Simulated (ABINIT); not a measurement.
## A GW chain in ABINIT: BaO (Fm-3m)

How does a plane-wave GW calculation on BaO (Fm-3m) run from the first input to the gap?

Calculated with ABINIT 10.8.3; PBE and many-body steps on it, plane waves.

The database entry behind the starting cell differs from later determinations by our own check (about 0.7 % short), so it need not match the best structure at ambient conditions.

### 1. Starting point

The structure is cubic, space group Fm-3m (No. 225). Conventional cell: a = 5.500 Å, b = 5.500 Å, c = 5.500 Å, α = 90.00°, β = 90.00°, γ = 90.00°. Nearest to Ba lie 6 O at 2.75 Å. Nearest to O lie 6 Ba at 2.75 Å. Farther neighbours and most contacts between anions are not listed.

Coordinates:

```cif
data_structure
_symmetry_space_group_name_H-M 'P 1'
_symmetry_Int_Tables_number 1
_cell_length_a 3.8891
_cell_length_b 3.8891
_cell_length_c 3.8891
_cell_angle_alpha 60.000
_cell_angle_beta 60.000
_cell_angle_gamma 60.000
_cell_volume 41.59
loop_
_atom_site_label
_atom_site_type_symbol
_atom_site_fract_x
_atom_site_fract_y
_atom_site_fract_z
_atom_site_occupancy
Ba1 Ba 0.00000 0.00000 0.00000 1
O2 O 0.50000 0.50000 0.50000 1
```

The cell and positions come from the Crystallography Open Database and are kept as given unless a step says otherwise. Spin-orbit coupling is left out unless a step names it.

### 2. Ground state

This step: ABINIT 10.8.3; DFT, PBE, plane waves, norm-conserving pseudopotentials.

The ground-state density comes first.

Input file run.abi:

```
acell 3*1.0 Angstrom
rprim 
  -0.000000000000 2.750000000000 2.750000000000
  2.750000000000 -0.000000000000 2.750000000000
  2.750000000000 2.750000000000 -0.000000000000
ntypat 2
znucl 56 8
natom 2
typat 1 2
xred 
  0.000000000000 0.000000000000 0.000000000000
  0.500000000000 0.500000000000 0.500000000000
pp_dirpath "pseudos"
pseudos "Ba.upf, O.upf"
ecut 36
ngkpt 6 6 6
nshiftk 1
shiftk 0 0 0
kptopt 1
chksymbreak 0
nband 13
occopt 1
tolvrs 1e-10
nstep 60
prtwf 0
optforces 0
optstress 0
indata_prefix "in"
outdata_prefix "out"
tmpdata_prefix "tmp"
```

Started as:

```bash
$ OMP_NUM_THREADS=1 mpirun -n 8 abinit run.abi > log
```

Numbers of over 12 decimals in the logs are rounded to 6 here.

The log of the run:

```text
.Version 10.8.3 of ABINIT. v10.8.2 released Aug 2026.

 Symmetries : space group Fm -3 m (#225); Bravais cF (face-center cubic)
================================================================================
 Values of the parameters that define the memory need of the present run
     intxc =       0    ionmov =       0      iscf =       7    lmnmax =       6
     lnmax =       6     mgfft =      40  mpssoang =       3    mqgrid =    3001
     natom =       2  nloc_mem =       1    nspden =       1   nspinor =       1
    nsppol =       1      nsym =      48    n1xccc =    2501    ntypat =       2
    occopt =       1   xclevel =       2
-    mband =          13        mffmem =           1         mkmem =           2
       mpw =        2909          nfft =       64000          nkpt =          16
================================================================================
  Rough estimation (10% accuracy) of disk space for files :
================================================================================

--------------------------------------------------------------------------------
------------- Echo of variables that govern the present computation ------------
--------------------------------------------------------------------------------
 -outvars: echo values of preprocessed input variables --------
            acell      1.8897261259E+00  1.8897261259E+00  1.8897261259E+00 Bohr

      chksymbreak           0
             ecut      3.60000000E+01 Hartree
-          fftalg         312

              ixc     -101130
              kpt      0.00000000E+00  0.00000000E+00  0.00000000E+00
                       1.66666667E-01  0.00000000E+00  0.00000000E+00
                       3.33333333E-01  0.00000000E+00  0.00000000E+00
                       5.00000000E-01  0.00000000E+00  0.00000000E+00
                       1.66666667E-01  1.66666667E-01  0.00000000E+00
                       3.33333333E-01  1.66666667E-01  0.00000000E+00
                       5.00000000E-01  1.66666667E-01  0.00000000E+00
                      -3.33333333E-01  1.66666667E-01  0.00000000E+00
                      -1.66666667E-01  1.66666667E-01  0.00000000E+00
   [... 5 further rows ...]
                      -3.33333333E-01  3.33333333E-01  1.66666667E-01
                      -3.33333333E-01  5.00000000E-01  1.66666667E-01
         kptrlatt        6    0    0      0    6    0      0    0    6
          kptrlen      4.40958592E+01
P           mkmem           2
            natom           2
            nband          13
            ngfft          40      40      40
             nkpt          16
            nstep          60
             nsym          48
           ntypat           2
              occ      2.000000  2.000000  2.000000  2.000000  2.000000  2.000000
                       2.000000  2.000000  0.000000  0.000000  0.000000  0.000000
                       0.000000
        optforces           0
        optstress           0
            prtwf           0
            rprim     -0.0000000000E+00  2.7500000000E+00  2.7500000000E+00
[...]
spgroup         225

           tolvrs      1.00000000E-10

             xred      0.0000000000E+00  0.0000000000E+00  0.0000000000E+00
[...]
znucl       56.00000    8.00000

================================================================================

 chkinp: Checking input parameters for consistency.

================================================================================
== DATASET  1 ==================================================================
-   mpi_nproc: 8, omp_nthreads: 1 (-1 if OMP is not activated)

--- !DatasetInfo
iteration_state: {dtset: 1, }
dimensions: {natom: 2, nkpt: 16, mband: 13, nsppol: 1, nspinor: 1, nspden: 1, mpw: 2909, }
cutoff_energies: {ecut:  36.0, pawecutdg:  -1.0, }
electrons: {nelect:   1.60000000E+01, charge:   0.00000000E+00, occopt:   1.00000000E+00, tsmear:   1.00000000E-02, }

 Real(R)+Recip(G) space primitive vectors, cartesian coordinates (Bohr,Bohr^-1):
 R(1)=  0.0000000  5.1967468  5.1967468  G(1)= -0.0962140  0.0962140  0.0962140
 R(2)=  5.1967468  0.0000000  5.1967468  G(2)=  0.0962140 -0.0962140  0.0962140
 R(3)=  5.1967468  5.1967468  0.0000000  G(3)=  0.0962140  0.0962140 -0.0962140
 Unit cell volume ucvol=  2.8068854E+02 bohr^3
 Angles (23,13,12)=  6.00000000E+01  6.00000000E+01  6.00000000E+01 degrees

 getcut: wavevector=  0.0000  0.0000  0.0000  ngfft=  40  40  40
         ecut(hartree)=     36.000   => boxcut(ratio)=   2.01510

--- Pseudopotential description ------------------------------------------------
- Ba Generated using ONCVPSP code by D. R. Hamann
- 56.00000  10.00000  171031                  znucl, zion, pspdat
12 -101130 2 -1 1958                          pspcod,pspxc,lmax,lloc,mmax
     nproj     2     2     2
  pspatm : epsatm=   26.75150155
         --- l  ekb(1:nproj) -->
[...]
pspatm: atomic psp has been read  and splines computed

- O Generated using ONCVPSP code by D. R. Hamann
-  8.00000   6.00000  171031                  znucl, zion, pspdat
12 -101130 2 -1 936                           pspcod,pspxc,lmax,lloc,mmax
     nproj     2     2     1
  pspatm : epsatm=    6.19545534
         --- l  ekb(1:nproj) -->
[...]
1   -4.717130   -1.149271
             2   -1.331955
 pspatm: atomic psp has been read  and splines computed

   5.27151310E+02                                ecore*ucvol(ha*bohr**3)
--------------------------------------------------------------------------------

_setup2: Arith. and geom. avg. npw (full set) are    2900.005    2899.988

================================================================================

--- !BeginCycle
iteration_state: {dtset: 1, }
solver: {iscf: 7, nstep: 60, nline: 4, wfoptalg: 0, }
tolerances: {tolvrs: 1.00E-10, }

     iter   Etot(hartree)      deltaE(h)  residm     vres2
 ETOT  1  -44.487577563785    -4.449E+01 7.213E-02 1.120E+03
 ETOT  2  -43.827900146011     6.597E-01 8.199E-03 3.519E+03
 ETOT  3  -44.693529551124    -8.656E-01 1.641E-02 1.480E+02
 ETOT  4  -44.728705945606    -3.518E-02 5.119E-03 2.986E+00
 ETOT  5  -44.727461986623     1.244E-03 8.889E-04 6.907E+00
 ETOT  6  -44.729011681466    -1.550E-03 1.683E-03 4.137E-01
 ETOT  7  -44.729060984945    -4.930E-05 1.904E-04 1.923E-01
 ETOT  8  -44.729101488383    -4.050E-05 1.233E-04 5.509E-03
 ETOT  9  -44.729102666763    -1.178E-06 4.333E-05 2.844E-05
 ETOT 10  -44.729102668945    -2.182E-09 2.038E-05 9.078E-07
 ETOT 11  -44.729102669157    -2.116E-10 7.665E-06 1.389E-08
 ETOT 12  -44.729102669159    -2.075E-12 6.107E-06 5.020E-12

 At SCF step   12       vres2   =  5.02E-12 < tolvrs=  1.00E-10 =>converged.

--- !ResultsGS
iteration_state: {dtset: 1, }
comment   : Summary of ground state results
lattice_vectors:
- [ -0.0000000,   5.1967468,   5.1967468, ]
- [  5.1967468,  -0.0000000,   5.1967468, ]
- [  5.1967468,   5.1967468,  -0.0000000, ]
lattice_lengths: [   7.34931,    7.34931,    7.34931, ]
lattice_angles: [ 60.000,  60.000,  60.000, ] # degrees, (23, 13, 12)
lattice_volume:   2.8068854E+02
convergence: {deltae: -2.075E-12, res2:  5.020E-12, residm:  6.107E-06, diffor:  0.000E+00, }
etotal    :  -4.47291027E+01
entropy   :   0.00000000E+00
fermie    :   2.12211073E-01
cartesian_stress_tensor: null
pressure_GPa: null
xred      :
- [  0.0000E+00,   0.0000E+00,   0.0000E+00, Ba]
- [  5.0000E-01,   5.0000E-01,   5.0000E-01,  O]
cartesian_forces: null
force_length_stats: {min: null, max: null, mean: null, }

 Integrated electronic density in atomic spheres:
 ------------------------------------------------
 Atom  Sphere_radius  Integrated_density
    1        2.00000          5.29928117
    2        2.00000          6.08011629
================================================================================

 ----iterations are completed or convergence reached----

 Mean square residual over all n,k,spin=   47.100E-09; max=  61.067E-07
 reduced coordinates (array xred) for    2 atoms
       0.000000000000      0.000000000000      0.000000000000
       0.500000000000      0.500000000000      0.500000000000
 rms dE/dt=  0.0000E+00; max dE/dt=  0.0000E+00; dE/dt below (all hartree)
    1       0.000000000000      0.000000000000      0.000000000000
    2       0.000000000000      0.000000000000      0.000000000000

 cartesian coordinates (angstrom) at end:
    1      0.000000     0.000000     0.000000
    2      2.750000     2.750000     2.750000
 length scales=  1.889726125908  1.889726125908  1.889726125908 bohr
              =  1.000000000000  1.000000000000  1.000000000000 angstroms
 prteigrs : about to open file out_EIG
 Fermi (or HOMO) energy (hartree) =   0.21221   Average Vxc (hartree)=  -0.36572
 Eigenvalues (hartree) for nkpt=  16  k points:
 kpt#   1, nband= 13, wtk=  0.00463, kpt=  0.0000  0.0000  0.0000 (reduced coord)
  -0.73980   -0.34032   -0.16861   -0.16861   -0.16861    0.19608    0.19608    0.19608
   0.34664    0.38498    0.38498    0.38498    0.47026
 prteigrs : prtvol=0 or 1, do not print more k-points.

--- !EnergyTerms
iteration_state     : {dtset: 1, }
comment             : Components of total free energy in Hartree
kinetic             :  1.75934969348282E+01
hartree             :  7.14993714709750E+00
xc                  : -1.09334122506975E+01
Ewald energy        : -3.62875665574323E+01
psp_core            :  1.87806496535707E+00
local_psp           : -2.50878978389847E+01
non_local_psp       :  9.58274930672653E-01
total_energy        : -4.47291026691590E+01
total_energy_eV     : -1.21714088916662E+03
band_energy         : -2.22540400490925E+00

== END DATASET(S) ==============================================================
================================================================================

 -outvars: echo values of variables after computation  --------
           etotal     -4.4729102669E+01
            nband          13
             nkpt          16
          spgroup         225
 [... the other variables as echoed above ...]

 Calculation completed.
```

It took 3.7 s on 8 MPI ranks of Intel Xeon 6975P-C (Granite Rapids), shared host; peak memory 0.62 GiB; 28 s of CPU time.

Numbers from this step:

```
total energy               : -1217.1409 eV
gap                        : 1.939 eV
k of the valence top       : 0.5, 0.5, 0
k of the conduction bottom : 0.5, 0.5, 0
least direct gap           : 1.939 eV
```

The gap is direct, at (0.500, 0.500, 0.000).

(Continued in part 2 of 3.)

[Paths, hosts, dates, memory and timing lines, banners, echoed tables and standing remarks are left out of the program output.]

[Logs are printed without paths, hosts, clocks, repeated set-up lines and the standing remarks that a program may print on its own settings, such as how far it seeks lower states.]

[Runs of the session that timed out or met a known fault of the program may be left out.]

[Hosts, paths, dates, database ids (printed as entryN), source tags and the programs' standing remarks are cut or masked in the printed files.]

[G0W0 gaps are taken among the corrected bands and points alone; a level outside them can change the order at an edge.]

[Where the unnamed code stands beside ABINIT at settings called matched, ABINIT's density can come from a denser mesh and the files from another edition; pairs whose starting gaps differed by over 0.03 eV were left out, so agreement reads better than it is.]
